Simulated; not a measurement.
# InSb (F-43m): phonons and vibrational spectra

Wanted: phonon frequencies of InSb (F-43m) and what follows from them.

Method: DFT PBEsol, scalar-relativistic, plane waves, PAW.

### Step 1. The starting structure

Symmetry: F-43m, No. 216, cubic system. The conventional cell has a = 6.478 Å, b = 6.478 Å, c = 6.478 Å, α = 90.00°, β = 90.00°, γ = 90.00°. Nearest to In lie 4 Sb at 2.81 Å. Nearest to Sb lie 4 In at 2.81 Å. Farther neighbours are not listed.

### Step 2. Bringing the structure to rest

The cell and atoms are relaxed, since residual forces and stress would shift the frequencies.

input.yaml

```yaml
crystal:
  lattice:
    - [0.0, 3.2391, 3.2391]
    - [3.2391, 0.0, 3.2391]
    - [3.2391, 3.2391, 0.0]
  atoms:
    - { symbol: In, position: [0.0, 0.0, 0.0] }
    - { symbol: Sb, position: [0.25, 0.25, 0.25] }
kpoints:
  mp_grid: { grid: [14, 14, 14] }
hamiltonian:
  xc: pbesol
scf:
  occupations: { method: gaussian, width: 0.1 }
output:
  forces: true
  stress: true
  eigenvalues: true
relax:
  adjacent_minimum: "off"
  f_tol: 0.005
  max_steps: 80
  cell: { stress_tol: 0.05 }
```

Started as:

```
dft run input.yaml --threads 4 --pin off --max-ram 8192MiB --backend cpu --events-out ev --progress --plain --runs-dir out
```

Numbers of over 12 decimals in the logs are rounded to 6 here.

Log:

```text
Engine: dft, aarch64-unknown-linux-gnu
Pseudopotentials: kind: paw
Pseudopotential: In, paw, valence charge 13, recommended cutoff 420 eV (normal), In.paw
Pseudopotential: Sb, paw, valence charge 15, recommended cutoff 420 eV (normal), Sb.paw
Functional definition: PBEsol
  exchange = pbesol_x
  correlation = pbesol_c
Crystal: 2 atoms, lattice volume = 67.968 Å³
Basis set: ecut = 420 eV, 1363 PW (Γ), exchange–correlation on 64×64×64 points (8 copies of the dense FFT grid, shifted against one another)
Bands: 18, of which v1, the nominal top of the filled ones, is band 14 counted from 1 (13 counted from 0)
Symmetry: 24 space group operations
Space group: F-43m (ITA 216), of the structure as read, at distance tolerance 4.1e-5 Å
k-points: 104 of 2744 (time reversal used)
Non-local potential: In, projectors of the file, l = 0: 2, l = 1: 2, l = 2: 2, l = 3: 2
Non-local potential: Sb, projectors of the file, l = 0: 2, l = 1: 2, l = 2: 2, l = 3: 2
PAW form: soft (Blöchl's): semilocal exchange-correlation on the pseudo side does not see the compensation charge
PAW frozen core: In, regenerated for the run's functional, and the local potential with it (the file was generated under x = pbe(κ = 0.804, μ = 0.219515), c = pbe(β = 0.066725))
PAW frozen core: Sb, regenerated for the run's functional, and the local potential with it (the file was generated under x = pbe(κ = 0.804, μ = 0.219515), c = pbe(β = 0.066725))
PAW one-centre angular grid: In, 590 points (default); XC on 64 Gauss nodes
PAW one-centre angular grid: Sb, 590 points (default); XC on 64 Gauss nodes
Initial density: superposition of atomic densities (neutral atoms: chi_scale 0, normalization atom), corrected by the library's trained network
Initial wavefunctions: pseudopotential atomic-orbital guess
Functional: x = pbesol(κ = 0.804, μ = 0.123457), c = pbesol(β = 0.046)
SCF iter   1: F=—  HF=-11933.652658 eV  |F-HF|=—  |Δ(HF+E_count)|=         —  Δρ=3.45e-3  dr2=1.29e-2  ethr=1.77e-3  ⟨swp⟩=6.0  Hψ=9636  notcnv=0
preconditioner: auto → none  [insulator: Δε(μ)=0.448 eV  Ē_g=13.945 eV  σ=0.100 eV  W_gap=0.84  n_scr=14 (ndim 8)  ℏωp=19.1 eV  f_vac=0.112  D(μ)=0.02/eV (n_scr^D=0)  ε∞_Penn≈2.9]
SCF iter   2: F=—  HF=-11933.646662 eV  |F-HF|=—  |Δ(HF+E_count)|=   6.00e-3  Δρ=1.33e-3  dr2=9.11e-4  ethr=4.61e-5  ⟨swp⟩=2.2  Hψ=3363  notcnv=0
SCF iter   3: F=—  HF=-11933.646839 eV  |F-HF|=—  |Δ(HF+E_count)|=   1.76e-4  Δρ=4.44e-4  dr2=1.30e-4  ethr=3.25e-6  ⟨swp⟩=2.0  Hψ=2809  notcnv=0
SCF iter   4: F=—  HF=-11933.646868 eV  |F-HF|=—  |Δ(HF+E_count)|=   2.90e-5  Δρ=1.81e-4  dr2=1.63e-5  ethr=4.66e-7  ⟨swp⟩=2.0  Hψ=2808  notcnv=0
SCF iter   5: F=—  HF=-11933.646889 eV  |F-HF|=—  |Δ(HF+E_count)|=   2.15e-5  Δρ=3.55e-5  dr2=5.92e-7  ethr=5.82e-8  ⟨swp⟩=3.0  Hψ=2824  notcnv=0
SCF iter   6: F=-11933.646889 eV  HF=-11933.646889 eV  |F-HF|=1.70e-9  |Δ(HF+E_count)|=   1.08e-7  Δρ=9.94e-6  dr2=4.93e-8  ethr=3.57e-10  ⟨swp⟩=7.0  Hψ=9423  notcnv=0
SCF 1 converged in 6 iterations: F = -11933.646889 eV  dr2 = 4.93e-8
  greatest PAW one-centre occupation: 0.996 electrons in one spin orbital (limit 2), on the Sb atom at site 1 (counted from 0), in its partial waves of l = 2
relax step   1: F+E_penalty+E_count = -11933.64688922 eV  Δ(F+E_penalty+E_count) = +0.000e0 eV  max|allowed force component| = 1.758e-16 eV/Å  Δτ_max = 0.0000 Å  P = +0.840 GPa  Ω = 67.968 Å³  (6 SCF iters, dr2 threshold 1.00e-7 eV, accepted)
Crystal: 2 atoms, lattice volume = 70.014 Å³
Initial density: handed on by an earlier stage of this run
Initial wavefunctions: those handed on with the density
iter 1 solved again at ethr=1.66e-6 eV; its pass at ethr=3.10e-3 eV (dr2=4.64e-4 eV) is discarded
SCF iter   1: F=—  HF=-11933.648692 eV  |F-HF|=—  |Δ(HF+E_count)|=         —  Δρ=7.41e-4  dr2=4.45e-4  ethr=1.66e-6  ⟨swp⟩=2.0  Hψ=12506  notcnv=0
preconditioner: auto → none  [insulator: Δε(μ)=0.424 eV  Ē_g=13.845 eV  σ=0.100 eV  W_gap=0.85  n_scr=14 (ndim 8)  ℏωp=18.8 eV  f_vac=0.107  D(μ)=0.02/eV (n_scr^D=0)  ε∞_Penn≈2.8]
SCF iter   2: F=—  HF=-11933.648712 eV  |F-HF|=—  |Δ(HF+E_count)|=   1.99e-5  Δρ=3.61e-4  dr2=9.00e-5  ethr=1.59e-6  ⟨swp⟩=1.0  Hψ=1873  notcnv=0
SCF iter   3: F=—  HF=-11933.648742 eV  |F-HF|=—  |Δ(HF+E_count)|=   3.02e-5  Δρ=8.48e-5  dr2=8.06e-6  ethr=3.21e-7  ⟨swp⟩=2.1  Hψ=2399  notcnv=0
SCF iter   4: F=—  HF=-11933.648741 eV  |F-HF|=—  |Δ(HF+E_count)|=   1.69e-6  Δρ=3.13e-5  dr2=4.13e-7  ethr=2.88e-8  ⟨swp⟩=2.0  Hψ=2809  notcnv=0
SCF iter   5: F=-11933.648741 eV  HF=-11933.648741 eV  |F-HF|=5.40e-8  |Δ(HF+E_count)|=   2.18e-7  Δρ=1.01e-5  dr2=6.29e-8  ethr=7.14e-10  ⟨swp⟩=6.5  Hψ=8522  notcnv=0
SCF 2 converged in 5 iterations: F = -11933.648741 eV  dr2 = 6.29e-8
relax step   2: F+E_penalty+E_count = -11933.64874090 eV  Δ(F+E_penalty+E_count) = -1.852e-3 eV  max|allowed force component| = 5.320e-17 eV/Å  Δτ_max = 0.0000 Å  P = -0.451 GPa  Ω = 70.014 Å³  energy of the carried Pulay correction = -3.930e-4 eV  (5 SCF iters, dr2 threshold 2.00e-7 eV, accepted)
Crystal: 2 atoms, lattice volume = 69.285 Å³
iter 1 solved again at ethr=3.24e-7 eV; its pass at ethr=3.10e-3 eV (dr2=9.08e-5 eV) is discarded
SCF iter   1: F=—  HF=-11933.649949 eV  |F-HF|=—  |Δ(HF+E_count)|=         —  Δρ=2.59e-4  dr2=5.19e-5  ethr=3.24e-7  ⟨swp⟩=3.2  Hψ=11934  notcnv=0
preconditioner: auto → none  [insulator: Δε(μ)=0.444 eV  Ē_g=13.884 eV  σ=0.100 eV  W_gap=0.85  n_scr=14 (ndim 8)  ℏωp=18.9 eV  f_vac=0.100  D(μ)=0.02/eV (n_scr^D=0)  ε∞_Penn≈2.9]
SCF iter   2: F=—  HF=-11933.649951 eV  |F-HF|=—  |Δ(HF+E_count)|=   1.80e-6  Δρ=1.25e-4  dr2=1.04e-5  ethr=1.85e-7  ⟨swp⟩=1.0  Hψ=1872  notcnv=0
SCF iter   3: F=—  HF=-11933.649954 eV  |F-HF|=—  |Δ(HF+E_count)|=   2.88e-6  Δρ=2.60e-5  dr2=7.28e-7  ethr=3.70e-8  ⟨swp⟩=2.0  Hψ=2289  notcnv=0
SCF iter   4: F=-11933.649954 eV  HF=-11933.649954 eV  |F-HF|=5.59e-9  |Δ(HF+E_count)|=   1.58e-7  Δρ=9.84e-6  dr2=4.19e-8  ethr=7.14e-10  ⟨swp⟩=6.8  Hψ=8746  notcnv=0
SCF 3 converged in 4 iterations: F = -11933.649954 eV  dr2 = 4.19e-8
relax step   3: F+E_penalty+E_count = -11933.64995388 eV  Δ(F+E_penalty+E_count) = -1.213e-3 eV  max|allowed force component| = 5.782e-17 eV/Å  Δτ_max = 0.0000 Å  P = -0.017 GPa  Ω = 69.285 Å³  energy of the carried Pulay correction = -2.544e-4 eV  (4 SCF iters, dr2 threshold 2.00e-7 eV, accepted)
Initial wavefunctions: pseudopotential atomic-orbital guess (no wavefunctions were taken with the density)
iter 1 solved again at ethr=6.06e-7 eV; its pass at ethr=3.10e-3 eV (dr2=1.70e-4 eV) is discarded
SCF iter   1: F=—  HF=-11933.650199 eV  |F-HF|=—  |Δ(HF+E_count)|=         —  Δρ=2.37e-5  dr2=7.29e-8  ethr=6.06e-7  ⟨swp⟩=3.0  Hψ=14546  notcnv=0
eigensolver tolerance schedule: the retry pair's looser diagonalisation over-reported the residual by 2326.90 of it (diagonalisation noise at 0.83 of the residual, at the tolerance the schedule requests for it); recorded, not acted on — ethr = c·dr2/N_el stays at c = 1.0e-1
preconditioner: auto → none  [insulator: Δε(μ)=0.443 eV  Ē_g=13.884 eV  σ=0.100 eV  W_gap=0.85  n_scr=14 (ndim 8)  ℏωp=18.9 eV  f_vac=0.100  D(μ)=0.02/eV (n_scr^D=0)  ε∞_Penn≈2.9]
SCF iter   2: F=—  HF=-11933.650200 eV  |F-HF|=—  |Δ(HF+E_count)|=   1.08e-6  Δρ=1.11e-5  dr2=1.94e-8  ethr=2.60e-10  ⟨swp⟩=2.8  Hψ=3521  notcnv=0
SCF iter   3: F=—  HF=-11933.650200 eV  |F-HF|=—  |Δ(HF+E_count)|=   6.62e-8  Δρ=2.73e-6  dr2=4.77e-9  ethr=6.94e-11  ⟨swp⟩=2.0  Hψ=2807  notcnv=0
SCF iter   4: F=—  HF=-11933.650200 eV  |F-HF|=—  |Δ(HF+E_count)|=  2.80e-10  Δρ=5.38e-7  dr2=9.65e-11  ethr=1.70e-11  ⟨swp⟩=2.0  Hψ=2809  notcnv=0
SCF iter   5: F=-11933.650200 eV  HF=-11933.650200 eV  |F-HF|=3.64e-12  |Δ(HF+E_count)|=  1.46e-10  Δρ=1.27e-7  dr2=9.33e-12  ethr=1.00e-12  ⟨swp⟩=6.4  Hψ=8928  notcnv=0
SCF 4 converged in 5 iterations: F = -11933.650200 eV  dr2 = 9.33e-12
relax step   4: F+E_penalty+E_count = -11933.65019980 eV  Δ(F+E_penalty+E_count) = -2.459e-4 eV  max|allowed force component| = 6.939e-17 eV/Å  Δτ_max = 0.0000 Å  P = -0.019 GPa  Ω = 69.285 Å³  stress off target by 1.90e-2 GPa  SCF on the basis re-selected at this cell (its energy is not comparable with the rows above)  (5 SCF iters)
basis re-selected at this cell: Δ(F+E_penalty+E_count) = -2.459e-4 eV, ΔP = -0.002 GPa vs the last step (what re-selecting the basis moved, of the pressure what is left beyond the Pulay correction that the steps carried, after the strain that the cell walked since its last selection, with what the two solves' SCF thresholds leave and, on support functions, any second-order correction that the steps lacked; it is no m [...]
SCF converged after 5 iterations
Free energy (F): -11933.650200 eV
Harris-Foulkes:  -11933.650200 eV  (|F-HF|=3.64e-12)
Internal energy: -11933.650096 eV  (E = F + TS)
E sigma→0 (E₀):  -11933.650148 eV
Entropy (-TS):   -0.000104 eV (-0.052 meV/atom)
Fermi energy:    7.070384 eV
--- Per-component energies (eV) ---
  E_band       = -269.351177
  E_kinetic    = 450.970206
  E_local      = -3226.906796  (includes V_loc(G=0)·N_el)
  E_nonlocal   = 732.986221
  E_hartree    = 1384.293181
  E_xc         = -350.591418
  E_vxc        = -196.072651  (∫ρ·V_xc dr)
  E_paw        = -8584.741756  (= ΣΔE_a)
  E_vpaw       = -798.914462  (= ΣTr[D̂ρ^β])
  E_aug_tail   = 0.000024  (compensation charges beyond the density's cutoff)
  E_ewald      = -2340.227516
  E_core_change = 0.567760  (= ΣΔE_core)
  E_smearing   = -0.000104  (= −TS)
  E_closure    = 0.000000  (closes the sum)
  Σ components = -11933.650200   (vs F -11933.650200, Δ=0.00e0)
--- Forces (eV/Å), atoms counted from 1 ---
  atom   1  In     0.00000000    -0.00000000    -0.00000000
  atom   2  Sb    -0.00000000     0.00000000     0.00000000
  max |Σ_I F_I| component: 5.09e-17 eV/Å
--- Stress (GPa, compression-positive) ---
       -0.019045       0.000000       0.000000
        0.000000      -0.019045       0.000000
        0.000000       0.000000      -0.019045
  P = ⅓ Tr σ = -0.0190 GPa (-0.190 kbar)
--- Band table (eV; the first three rows and the last of 104) ---
  k-point 0: bands = [... 10 lower, -3.6351, 6.6227, 6.9985, 6.9985, 6.9985, 9.9459, 9.9459, 9.9459]
  k-point 1: bands = [... 10 lower, -3.5895, 5.8435, 6.9257, 6.9257, 7.5590, 10.0207, 10.0480, 10.0480]
  k-point 2: bands = [... 10 lower, -3.4554, 4.8408, 6.7448, 6.7448, 7.8664, 10.2969, 10.2969, 10.4126]
  k-point 103: bands = [... 10 lower, -1.6954, 1.2478, 4.2201, 4.3444, 10.2015, 10.4111, 11.6957, 12.1255]
--- Relaxed structure (3 steps of the walk, 3 accepted, 1 SCFs on fresh bases) ---
  F+E_penalty+E_count = -11933.65019980 eV   max|allowed force component| = 6.939e-17 eV/Å   (the final SCF, on the basis selected at the relaxed cell)
  cell:  # Å, volume = 69.2853 Å³
    - [0, 3.259896, 3.259896]
    - [3.259896, 0, 3.259896]
    - [3.259896, 3.259896, 0]
  atoms:
    - { symbol: In, position: [0, 0, 0] }
    - { symbol: Sb, position: [0.250000, 0.250000, 0.250000] }
```

Run time: 11 s. Hardware: 4 threads of Arm Neoverse V2, shared host; peak memory 0.49 GiB; 44 s of CPU time.

The steps of the relaxation:

| step | energy less that of the first step (eV) | largest force component (eV/Å) | pressure (GPa) | volume (Å³) |
| --- | --- | --- | --- | --- |
| 1 | 0.0000 | 0.0000 | 0.84 | 67.97 |
| 2 | -0.0019 | 0.0000 | -0.45 | 70.01 |
| 3 | -0.0031 | 0.0000 | -0.02 | 69.29 |
| 4* | -0.0033 | 0.0000 | -0.02 | 69.29 |

Relaxation steps marked * repeat the geometry before them on a plane-wave basis chosen anew for their cell, so energy and pressure can jump there.

Forces are held to the 24 operations that the run works with; a distortion that breaks them can't arise in this run.

```csv
"conventional cell, symmetrised",before,after,change
a (Å),6.478,6.520,+0.6 %
b (Å),6.478,6.520,+0.6 %
c (Å),6.478,6.520,+0.6 %
volume (Å³/atom),33.98,34.64,+1.9 %
```

The relaxed structure:

```xyz
2
Lattice="0.0000 3.2599 3.2599 3.2599 0.0000 3.2599 3.2599 3.2599 0.0000" Properties=species:S:1:pos:R:3 pbc="T T T"
In    0.0000    0.0000    0.0000
Sb    1.6299    1.6299    1.6299
```

Numbers from this step:

- pressure: -0.01904 GPa
- volume per atom: 34.64 Å³
- gap on the k-mesh: 0 eV

In this step the volume went from 33.98 to 34.64 Å³/atom.

### Step 3. Relaxing to small forces for the phonons

Phonons need a cell at rest on their own settings, so the relaxation is repeated with tight tolerances on forces and stress, using the mesh and the filling of the phonon run that follows.

input.yaml, the sections that differ from step 2:

```yaml
crystal:
  lattice:
    - [0.0, 3.2598961383, 3.2598961383]
    - [3.2598961383, 0.0, 3.2598961383]
    - [3.2598961383, 3.2598961383, 0.0]
  atoms:
    - { symbol: In, position: [0.0, 0.0, 0.0] }
    - { symbol: Sb, position: [0.25, 0.25, 0.25] }
scf:
  occupations: { method: methfessel_paxton, width: 0.2 }
relax:
  adjacent_minimum: "off"
  f_tol: 0.001
  max_steps: 60
  cell: { stress_tol: 0.01 }
# kpoints, hamiltonian, output: as in step 2
```

Log:

```text
[...]
Crystal: 2 atoms, lattice volume = 69.285 Å³
Basis set: ecut = 420 eV, 1363 PW (Γ), exchange–correlation on 64×64×64 points (8 copies of the dense FFT grid, shifted against one another)
Bands: 18, of which v1, the nominal top of the filled ones, is band 14 counted from 1 (13 counted from 0)
[... 1 set-up line as in the run before ...]
[...]
k-point 103: bands = [... 10 lower, -1.6906, 1.2519, 4.2242, 4.3484, 10.2088, 10.4173, 11.7026, 12.1320]
--- Relaxed structure (3 steps of the walk, 3 accepted, 1 SCFs on fresh bases) ---
[...]
cell:  # Å, volume = 69.2521 Å³
    - [0, 3.259375, 3.259375]
    - [3.259375, 0, 3.259375]
    - [3.259375, 3.259375, 0]
  atoms:
    - { symbol: In, position: [0, 0, 0] }
    - { symbol: Sb, position: [0.250000, 0.250000, 0.250000] }
[key lines of the parts left out:]
SCF converged after 5 iterations
Free energy (F): -11933.649966 eV
Fermi energy:    7.052001 eV
P = ⅓ Tr σ = 0.0000 GPa (0.000 kbar)
```

It took 12 s on 4 threads; peak memory 0.5 GiB.

Little changed from the start: no atom moved by 0.005 Å and no cell edge by 0.1 %.

Numbers from this step:

| Quantity | Value |
| --- | --- |
| pressure | 4.10e-5 GPa |
| volume per atom | 34.63 Å³ |

The forces vanish by symmetry and the pressure is 0.000 GPa, within the tolerances set. The cell now holds 34.63 Å³/atom.

### Step 4. Zone-centre response

The zone centre is the only wavevector solved here; it holds the modes that light can see, as far as symmetry allows. No field response is asked, since the mesh shows no gap.

input.yaml, the sections that differ from step 3:

```yaml
crystal:
  lattice:
    - [0.0, 3.2593749516, 3.2593749516]
    - [3.2593749516, 0.0, 3.2593749516]
    - [3.2593749516, 3.2593749516, 0.0]
  atoms:
    - { symbol: In, position: [0.0, 0.0, 0.0] }
    - { symbol: Sb, position: [0.25, 0.25, 0.25] }
output:
  eigenvalues: true
phonons:
  method: dfpt
# kpoints, hamiltonian, scf: as in step 3
# relax: removed
```

Log:

```text
zone centre: on kpoints.mp_grid the ground state, and the responses unless they are solved on pairs of k-points, stand on 244 of the mesh's 2744 k-points, reduced under 8 symmetry operations, with k and −k counted as one. Each operation leaves every solved displacement unchanged or reverses it
[...]
Crystal: 2 atoms, lattice volume = 69.252 Å³
Basis set: ecut = 420 eV, 1363 PW (Γ), exchange–correlation on 64×64×64 points (8 copies of the dense FFT grid, shifted against one another)
Bands: 18, of which v1, the nominal top of the filled ones, is band 14 counted from 1 (13 counted from 0)
[... 1 set-up line as in the run before ...]
k-points: 244 of 2744 (irreducible under 8 space group operations, time reversal used)
[...]
SCF iter   1: F=—  HF=-11933.655696 eV  |F-HF|=—  |Δ(HF+E_count)|=         —  Δρ=3.42e-3  dr2=1.30e-2  ethr=1.77e-3  ⟨swp⟩=5.4  Hψ=21791  notcnv=0
[...]
SCF iter   9: F=-11933.649966 eV  HF=-11933.649966 eV  |F-HF|=5.46e-12  |Δ(HF+E_count)|=  2.26e-10  S|Δr|=    0.00e0  Δρ=1.22e-7  dr2=5.40e-12  ethr=1.00e-12  ⟨swp⟩=5.0  Hψ=22723  notcnv=0
SCF 1 converged in 9 iterations: F = -11933.649966 eV  dr2 = 5.40e-12
[...]
DFPT response loops at Γ: preconditioner auto → Kerker (q_TF=auto, 2.346 Å⁻¹) (partly filled bands, converged f_vac=0.100); β = 1.00, the filter's whole step (`scf.mixing.beta` (0.50) is not read by the response loops under this deck's `scf.mixing.preconditioner`; to damp them name `kerker` or `kerker_dos`, under which they read `scf.mixing.beta`, and type it under 1.00, their step now; both keys bind the ground state too); Broyden in place of MSR1
SCF converged after 9 iterations
[...]
Free energy (F): -11933.649966 eV
[...]
Internal energy: -11933.650439 eV  (E = F + TS)
E sigma→0 (E₀):  -11933.650085 eV
Entropy (-TS):   0.000472 eV (0.236 meV/atom)
Fermi energy:    7.052000 eV
[...]
--- Band table (eV; the first three rows and the last of 244) ---
  k-point 0: bands = [... 10 lower, -3.6320, 6.6314, 7.0045, 7.0045, 7.0045, 9.9519, 9.9519, 9.9519]
  k-point 1: bands = [... 10 lower, -3.5865, 5.8505, 6.9317, 6.9317, 7.5664, 10.0268, 10.0541, 10.0541]
  k-point 2: bands = [... 10 lower, -3.4523, 4.8470, 6.7506, 6.7506, 7.8737, 10.3031, 10.3031, 10.4193]
  k-point 243: bands = [... 10 lower, -1.6906, 1.2519, 4.2242, 4.3484, 10.2088, 10.4173, 11.7026, 12.1320]
--- Phonons (Γ-DFPT): 2 representative perturbations + reference, on 244 of 2744 k-points (Σ response iterations 6) ---
  k mesh reduced under 8 symmetry operations, with k and −k counted as one. Each operation leaves every solved displacement unchanged or reverses it
  ASR residual: 7.512e-5 → 0.000e0 eV/Å²; symmetrization residual: 3.498e-5 eV/Å²
  ASR residual per site (eV/Å²): 7.40e-5 7.51e-5
  Γ frequencies (cm⁻¹): 0.00 0.00 0.00 172.74 172.74 172.74
  non-analytic LO–TO correction: not included (Born effective charges unavailable; polar crystals: no LO–TO splitting at Γ)
```

It took 23 s on 4 threads; peak memory 1.2 GiB.

This step gave:

- sum-rule residual before enforcement: 7.51e-5 eV/Å²
- point group: -43m
- highest optical mode at the zone centre (no LO-TO term): 172.7 cm⁻¹
- lowest optical zone-centre mode: 172.7 cm⁻¹

Patterns of degenerate modes are one choice out of their space. Modes at Γ, with each element's share of the kinetic energy:

| mode | frequency (cm⁻¹) | symmetry | In % | Sb % |
| --- | --- | --- | --- | --- |
| 1 | 0.0 | acoustic | 49 | 51 |
| 2 | 0.0 | acoustic | 49 | 51 |
| 3 | 0.0 | acoustic | 49 | 51 |
| 4 | 172.7 | T2 | 51 | 49 |
| 5 | 172.7 | T2 | 51 | 49 |
| 6 | 172.7 | T2 | 51 | 49 |

Displacements in mode 5 (172.7 cm⁻¹), the largest set to 1:
```
In1  0.00  1.00  0.00
Sb2  0.00 -0.94  0.00
```

Before it was imposed, the acoustic sum rule was missed by 7.5e-5 eV/Å². Small misses are needed for a sound result but don't prove that mesh and cutoff are converged. The lowest optical mode is real, 173 cm⁻¹.

### Step 5. Results

| Quantity | Value |
| --- | --- |
| space group after relaxation (within 0.01 Å) | F-43m |
| volume per atom | 34.6 Å³ |
| electronic character | no gap on this mesh |
| highest optical mode at the zone centre (no LO-TO term) | 173 cm⁻¹ |
| lowest optical zone-centre mode | 173 cm⁻¹ |
| imaginary modes at Γ (the only wavevector solved) | none |

The structure is stable against zone-centre distortions, since no mode there is imaginary; other wavevectors were not solved, so zone-boundary instabilities are untested. The optical modes at Γ form one degenerate level at 173 cm⁻¹. No dispersion was computed. Where the functional closes the gap at Γ, the partly filled states at that one point of a Γ-centred mesh soften the zone-centre modes by up to a few per cent. With no gap, or one that is small against the smearing, the frequencies hang on the k mesh and the smearing, most of all near Kohn anomalies. A semilocal functional can close a gap that the real compound would have, so the metallic treatment may be an artefact of the level. Spin-orbit coupling is left out, which can matter for the heavy elements here. These are harmonic frequencies at zero temperature: anharmonic shifts, linewidths and thermal expansion are left out.

[Logs are printed without paths, hosts, clocks, repeated set-up lines and the standing remarks that a program may print on its own settings, such as how far it seeks lower states.]

[Hosts, paths, dates, database ids (printed as entryN), source tags and the programs' standing remarks are cut or masked in the printed files.]
